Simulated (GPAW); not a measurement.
# Cost against accuracy in the optics of MnO2 (Pyrolusite)

Settings are changed, step by step, from a base run on MnO2 (Pyrolusite).

Calculated with GPAW 26.7.0; DFT, PBE, plane-wave PAW (GPAW data sets), scalar-relativistic, RPA, optical limit.

## 1. The structure

The structure is tetragonal, space group P4_2/mnm (No. 136). Conventional cell: a = 4.398 Å, b = 4.398 Å, c = 2.873 Å, α = 90.00°, β = 90.00°, γ = 90.00°. Mn has 6 O at 1.88 to 1.90 Å nearest. Nearest to O lie 3 Mn at 1.88 to 1.90 Å. Farther neighbours and most contacts between anions are not listed.

Structure file:

```cif
data_structure
_symmetry_space_group_name_H-M 'P4_2/mnm'
_symmetry_Int_Tables_number 136
_cell_length_a 4.3983
_cell_length_b 4.3983
_cell_length_c 2.8730
_cell_angle_alpha 90.000
_cell_angle_beta 90.000
_cell_angle_gamma 90.000
_cell_volume 55.58
loop_
_atom_site_label
_atom_site_type_symbol
_atom_site_symmetry_multiplicity
_atom_site_Wyckoff_symbol
_atom_site_fract_x
_atom_site_fract_y
_atom_site_fract_z
_atom_site_occupancy
Mn1 Mn 2 a 0.50000 0.50000 0.50000 1
O1 O 4 f 0.80515 0.19485 0.50000 1
```

## 2. Ground state

First the ground state: is it a metal or has it a gap?

This step: DFT, PBE, plane-wave PAW (GPAW data sets), scalar-relativistic, ground state (GPAW 26.7.0).

File gs.py:

```python
from ase import Atoms
from ase.dft.bandgap import bandgap
from gpaw import GPAW, PW, FermiDirac

atoms = Atoms(['Mn', 'Mn', 'O', 'O', 'O', 'O'],
              cell=[[4.398300000000, 0.000000000000, 0.000000000000],
                    [0.000000000000, 4.398300000000, 0.000000000000],
                    [0.000000000000, 0.000000000000, 2.873000000000]],
              scaled_positions=[[0.500000000000, 0.500000000000, 0.500000000000],
                                [0.000000000000, 0.000000000000, 0.000000000000],
                                [0.805150000000, 0.194850000000, 0.500000000000],
                                [0.694850000000, 0.694850000000, 0.000000000000],
                                [0.194850000000, 0.805150000000, 0.500000000000],
                                [0.305150000000, 0.305150000000, 0.000000000000]],
              pbc=[True, True, True])
atoms.set_initial_magnetic_moments([4.0, 4.0, 0.0, 0.0, 0.0, 0.0])
atoms.calc = GPAW(mode=PW(450), xc='PBE', kpts={'size': (5, 5, 8), 'gamma': True},
                  occupations=FermiDirac(0.05), maxiter=150, txt='gs.txt')
print('energy (eV)', atoms.get_potential_energy())
print('Fermi level (eV)', atoms.calc.get_fermi_level())
print('valence electrons', atoms.calc.get_number_of_electrons())
print('gap (eV)', bandgap(atoms.calc, output=None)[0])
print('direct gap (eV)', bandgap(atoms.calc, direct=True, output=None)[0])
print('moments', atoms.get_magnetic_moments().round(3).tolist())
atoms.calc.write('gs.gpw')
```

Started as:

```bash
> OMP_NUM_THREADS=1 python gs.py
```

Numbers of over 12 decimals in the logs are rounded to 6 here.

Output:

```text
__  _  _
 | _ |_)|_||  |
 |__||  | ||/\| - 26.7.0

Versions:
  Python: 3.12.14
  ASE:    3.29.0
  Numpy:  2.5.5
  Scipy:  1.18.1
  Libxc:  7.0.0

Input parameters:
  mode=PW(ecut=450.000000),
  kpts=MonkhorstPack(size=(5, 5, 8), gamma=True),
  maxiter=150,
  occupations=Occupations(name='fermi-dirac', width=0.05, fixmagmom=False),
  xc=XC(name='PBE')

Diagonalizing LCAO Hamiltonian
Converting LCAO to pw mode
[...]
|         34 |        13.892 |     0.000 |        14.363 |     0.000 |
|        ... |               |           |               |           |
|         41 |        25.016 |     0.000 |        25.897 |     0.000 |

No gap
No difference between direct/indirect transitions

--- standard output ---
energy (eV) -46.180244
Fermi level (eV) 6.495422
valence electrons 54.0
gap (eV) 0.0
direct gap (eV) 0.0
moments [2.684, 2.685, 0.073, 0.073, 0.073, 0.073]
[key lines of the parts left out:]
Converged in 13 steps
Free energy:     -46.181959
dipole moment: (-10.226220, -10.226220, -22.882493)  # |e|*Ang
```

The job ended after 98 s (1 thread of Arm Neoverse V2, shared host; peak memory 0.23 GiB).

This step gave:

| Item | Value |
| --- | --- |
| energy | -46.18 eV |
| Fermi energy | 6.495 eV |
| electrons | 54 |
| site moments | 2.684, 2.685, 0.073, 0.073, 0.073, 0.073 μB |

There are states at the Fermi level within the smearing, so the occupations stay smeared and the carriers get a Drude term.

## 3. Bands for the response

At the fixed density, many empty bands are solved on the mesh of the response, since the spectrum sums over them.

This step: DFT, PBE, plane-wave PAW (GPAW data sets), scalar-relativistic, bands at fixed density (GPAW 26.7.0).

File nscf.py:

```python
from ase.dft.bandgap import bandgap
from gpaw import GPAW, FermiDirac

calc = GPAW('gs.gpw').fixed_density(kpts={'size': (8, 8, 14), 'gamma': True}, nbands=54, convergence={'bands': 48},
                                    occupations=FermiDirac(0.05), txt='nscf.txt')
print('gap (eV)', bandgap(calc, output=None)[0])
print('direct gap (eV)', bandgap(calc, direct=True, output=None)[0])
print('top band over the Fermi level (eV)', min(calc.get_eigenvalues(kpt=k)[47] for k in range(len(calc.get_ibz_k_points()))) - calc.get_fermi_level())
calc.write('full.gpw', mode='all')
```

Started as:

```bash
> OMP_NUM_THREADS=1 python nscf.py
```

Output:

```text
Diagonalizing LCAO Hamiltonian
Converting LCAO to pw mode
convergence criteria:
- Maximum integral of absolute [eigenst]ate change: 4e-08 eV^2 / valence electron
maximum number of iterations: 150

SCF iterations
|iter     |      energy | eigst |  dens |  magmom |
|iter:   1||             | +2.26 |       |  +5.9908|
|iter:   2||             | +1.09 |       |  +5.9908|
|iter:   3||             | -0.16 |       |  +5.9908|
[...]
|iter:   8||             | -6.12 |       |  +5.9908|
|iter:   9||             | -7.07 |       |  +5.9908|
|iter:  10||             | -7.85c|       |  +5.9908|
SCF steps: 10
  __  _  _
 | _ |_)|_||  |
 |__||  | ||/\| - 26.7.0

Versions:
  Python: 3.12.14
  ASE:    3.29.0
  Numpy:  2.5.5
  Scipy:  1.18.1
  Libxc:  7.0.0

Input parameters:
  mode=PW(ecut=450.000000),
  convergence={'bands': 48},
  gpts=array([24, 24, 15]),
  kpts=MonkhorstPack(size=(8, 8, 14), gamma=True),
  maxiter=150,
  nbands=54,
  occupations=Occupations(name='fermi-dirac', width=0.05, fixmagmom=False),
  parallel={},
  xc=XC(name='PBE')

--- standard output ---
gap (eV) 0.0
direct gap (eV) 0.0
top band over the Fermi level (eV) 21.229243
```

The job ended after 5.8 min (1 thread; peak memory 0.59 GiB).

## 4. Dielectric function, RPA

Transitions between filled and empty bands, summed over the zone, give the optical response, so mesh, band count and broadening shape it.

The induced potential is part of this response.

This step: DFT, PBE, plane-wave PAW (GPAW data sets), scalar-relativistic, RPA, optical limit (GPAW 26.7.0).

File df.py:

```python
from gpaw.response.df import DielectricFunction

df = DielectricFunction('full.gpw', frequencies={'type': 'nonlinear', 'domega0': 0.03, 'omega2': 8},
                        ecut=50,
                        eta=0.2,
                        nbands=48,
                        rate=0.05,
                        txt='df.txt')
for direction in ['x', 'z']:
    df.get_dielectric_function(xc='RPA', direction=direction, filename=f'df_{direction}.csv')
```

Started as:

```bash
> OMP_NUM_THREADS=1 python df.py
```

Output:

```text
Using integrator: PointIntegrator
NonLinearFrequencyDescriptor(from 0.000 to 107.836 eV, 547 points)
Nonperiodic BCs:  [False False False]
Using integrator: PointIntegrator
NonLinearFrequencyDescriptor(from 0.000 to 107.836 eV, 547 points)
Nonperiodic BCs:  [False False False]
Using integrator: PointIntegrator

Calculating chi0 body with:
    Ground state adapter containing:
    Number of spins: 2
    Number of kpoints: 896
    Number of irreducible kpoints: 168
    Number of completely occupied states: 23
    Number of partially occupied states: 32

[...]
Integral kind: spectral function wings

Calculating drude chi0 with:
    Number of frequency points:547
    Plasma frequency decay rate: 0.05 eV

    Ground state adapter containing:
    Number of spins: 2
    Number of kpoints: 896
    Number of irreducible kpoints: 168
    Number of completely occupied states: 23
    Number of partially occupied states: 32

Symmetries of q_c:
    Direct symmetries (Uq -> q): 8
    Indirect symmetries (TUq -> q): 0
In total 8 allowed symmetries.

168 groups of equivalent kpoints. 81.25% reduction.

Integral kind: intraband
Plasma frequency:
[[0.42+0.j 0.01+0.j 0.  +0.j]
 [0.01+0.j 0.42+0.j 0.  +0.j]
 [0.  +0.j 0.  +0.j 0.45+0.j]]
```

The job ended after 1.8 min (1 thread; peak memory 0.33 GiB).

Sum at mesh points, not converged in k. Table of Im ε by photon energy; read off at these points:

```tsv
photon energy (eV)	E ∥ x	E ∥ z
0.50	0.669	0.811
1.00	1.38	1.62
1.50	4.21	4.29
2.00	7.61	7.64
2.24	8.30	7.83
2.50	8.08	8.74
3.00	7.26	8.70
3.50	7.15	8.89
4.00	6.60	8.67
4.24	6.64	9.19
4.50	6.26	8.57
5.00	6.63	7.65
5.50	5.74	7.06
6.00	4.87	6.50
6.50	4.58	6.46
7.00	3.31	5.80
7.50	2.42	3.93
8.00	1.66	2.53
8.50	1.32	1.75
9.00	1.15	1.14
9.50	1.01	0.913
10.00	0.885	0.707
10.50	0.790	0.591
11.00	0.786	0.507
11.50	0.843	0.553
12.00	1.01	0.760
12.50	1.01	0.768
13.00	1.10	0.729
13.50	1.13	0.809
14.00	1.34	0.990
14.50	1.25	1.04
15.00	1.31	1.21
15.50	1.47	1.37
16.00	1.47	1.55
16.50	1.33	1.66
17.00	1.40	1.94
17.50	1.43	1.92
18.00	1.52	1.94
18.50	1.57	2.15
19.00	1.69	1.89
19.50	1.83	1.70
20.00	1.86	1.70
20.50	1.84	1.67
21.00	1.73	1.62
```

The Im ε (E ∥ x) has its highest peak at 2.24 eV.

## 5. Broadening, 0.5 eV

Only the lines' width or shape changes, not the transitions.

File df.py:

```python
from gpaw.response.df import DielectricFunction

df = DielectricFunction('full.gpw', frequencies={'type': 'nonlinear', 'domega0': 0.03, 'omega2': 8},
                        ecut=50,
                        eta=0.5,
                        nbands=48,
                        rate=0.05,
                        txt='df.txt')
for direction in ['x']:
    df.get_dielectric_function(xc='RPA', direction=direction, filename=f'df_{direction}.csv')
```

Started as:

```bash
> OMP_NUM_THREADS=1 python df.py
```

Output:

```text
Using integrator: PointIntegrator
NonLinearFrequencyDescriptor(from 0.000 to 107.836 eV, 547 points)
Nonperiodic BCs:  [False False False]
Using integrator: PointIntegrator
NonLinearFrequencyDescriptor(from 0.000 to 107.836 eV, 547 points)
Nonperiodic BCs:  [False False False]
Using integrator: PointIntegrator

Calculating chi0 body with:
    Ground state adapter containing:
    Number of spins: 2
    Number of kpoints: 896
    Number of irreducible kpoints: 168
    Number of completely occupied states: 23
    Number of partially occupied states: 32

[...]
Integral kind: spectral function wings

Calculating drude chi0 with:
    Number of frequency points:547
    Plasma frequency decay rate: 0.05 eV

    Ground state adapter containing:
    Number of spins: 2
    Number of kpoints: 896
    Number of irreducible kpoints: 168
    Number of completely occupied states: 23
    Number of partially occupied states: 32

Symmetries of q_c:
    Direct symmetries (Uq -> q): 8
    Indirect symmetries (TUq -> q): 0
In total 8 allowed symmetries.

168 groups of equivalent kpoints. 81.25% reduction.

Integral kind: intraband
Plasma frequency:
[[0.42+0.j 0.01+0.j 0.  +0.j]
 [0.01+0.j 0.42+0.j 0.  +0.j]
 [0.  +0.j 0.  +0.j 0.45+0.j]]
```

It took 1.8 min on 1 thread; peak memory 0.33 GiB.

The runs together. The Im ε by photon energy; read off at these points:

```tsv
photon energy (eV)	base run	broadening, 0.5 eV
1.0	1.38	1.89
2.0	7.61	5.94
2.2	8.27	6.45
2.5	8.08	6.69
3.0	7.26	6.60
4.0	6.60	6.18
5.0	6.63	5.82
6.0	4.87	4.69
7.0	3.31	3.27
8.0	1.66	1.90
9.0	1.15	1.30
10.0	0.885	1.01
11.0	0.786	0.903
12.0	1.01	1.02
13.0	1.10	1.12
14.0	1.34	1.27
15.0	1.31	1.31
16.0	1.47	1.41
17.0	1.40	1.39
18.0	1.52	1.49
19.0	1.69	1.64
20.0	1.86	1.75
21.0	1.73	1.66
```

The Im ε (base run) has its highest peak at 2.24 eV.

## 6. Tetrahedron sum

Tetrahedron integration interpolates energies linearly between mesh points.

Edit df.py of step 5 so:

```diff
@@ -4,4 +4,5 @@
                         ecut=50,
-                        eta=0.5,
+                        eta=0.2,
                         nbands=48,
+                        integrationmode='tetrahedron integration',
                         rate=0.05,
```

Started as:

```bash
> OMP_NUM_THREADS=1 python df.py
```

Output:

```text
Using integrator: TetrahedronIntegrator
NonLinearFrequencyDescriptor(from 0.000 to 107.836 eV, 547 points)
Nonperiodic BCs:  [False False False]
Using integrator: TetrahedronIntegrator
NonLinearFrequencyDescriptor(from 0.000 to 107.836 eV, 547 points)
Nonperiodic BCs:  [False False False]
Using integrator: TetrahedronIntegrator

Calculating chi0 body with:
    Ground state adapter containing:
    Number of spins: 2
    Number of kpoints: 896
    Number of irreducible kpoints: 168
    Number of completely occupied states: 23
    Number of partially occupied states: 32

[...]
In total 8 allowed symmetries.

168 groups of equivalent kpoints. 81.25% reduction.

Calculating drude chi0 with:
    Number of frequency points:547
    Plasma frequency decay rate: 0.05 eV

    Ground state adapter containing:
    Number of spins: 2
    Number of kpoints: 896
    Number of irreducible kpoints: 168
    Number of completely occupied states: 23
    Number of partially occupied states: 32

Symmetries of q_c:
    Direct symmetries (Uq -> q): 8
    Indirect symmetries (TUq -> q): 0
In total 8 allowed symmetries.

168 groups of equivalent kpoints. 81.25% reduction.

Plasma frequency:
[[0.24+0.j   0.  +0.02j 0.  +0.j  ]
 [0.  +0.02j 0.24+0.j   0.  +0.j  ]
 [0.  +0.j   0.  +0.j   0.2 +0.j  ]]
```

Wall time 2.4 min (1 thread); peak memory 0.33 GiB.

The tetrahedron sum gives smoother curves; where it departs from the point sum, at least one of the two isn't converged on this mesh.

The runs together. Table of Im ε by photon energy; read off at these points:

```tsv
photon energy (eV)	base run	tetrahedron sum
0.50	0.669	0.698
1.00	1.38	1.30
1.50	4.21	3.66
2.00	7.61	7.27
2.24	8.30	8.71
2.32	8.29	8.85
2.50	8.08	8.52
3.00	7.26	7.38
3.50	7.15	7.32
4.00	6.60	6.67
4.50	6.26	6.40
5.00	6.63	6.50
5.50	5.74	5.81
6.00	4.87	5.00
6.50	4.58	4.56
7.00	3.31	3.35
7.50	2.42	2.44
8.00	1.66	1.69
8.50	1.32	1.32
9.00	1.15	1.14
9.50	1.01	1.02
10.00	0.885	0.904
10.50	0.790	0.791
11.00	0.786	0.798
11.50	0.843	0.825
12.00	1.01	0.985
12.50	1.01	1.06
13.00	1.10	1.09
13.50	1.13	1.16
14.00	1.34	1.34
14.50	1.25	1.30
15.00	1.31	1.28
15.50	1.47	1.50
16.00	1.47	1.46
16.50	1.33	1.33
17.00	1.40	1.41
17.50	1.43	1.43
18.00	1.52	1.52
18.50	1.57	1.58
19.00	1.69	1.67
19.50	1.83	1.83
20.00	1.86	1.86
20.50	1.84	1.86
21.00	1.73	1.72
```

## 7. Summary of results

In words: The carriers' damping of 0.05 eV is typed, not computed; it shapes the response at the lowest energies. The magnetic state comes from one start and need not be the lowest. The curves end at 21 eV, about where the summed bands run out. In this version of GPAW the matrix elements of the optical limit are incomplete, which can lower ε − 1 by up to a tenth where first-row anions or d states rule, and shift it by more in d metals. GPAW's carrier term has the form −ωp²/(ω + i·rate)², which damps like twice the rate and fails at low energy, so the curves leave the lowest energies out. In the base run the sum runs over mesh points 0.18 Å⁻¹ apart with no interpolation, so peaks are partly noise of the mesh, and the Drude plasma energy, a sum over the Fermi surface, isn't converged. Besides steps told in other documents, this task had 1 step that the program refused or didn't finish; those not told in a step above aren't shown.

[Machine, clock and banner lines and Python warnings are left out of the logs.]

[Logs are printed without paths, hosts, clocks, repeated set-up lines and the standing remarks that a program may print on its own settings, such as how far it seeks lower states.]

[Hosts, paths, dates, database ids (printed as entryN), source tags and the programs' standing remarks are cut or masked in the printed files.]
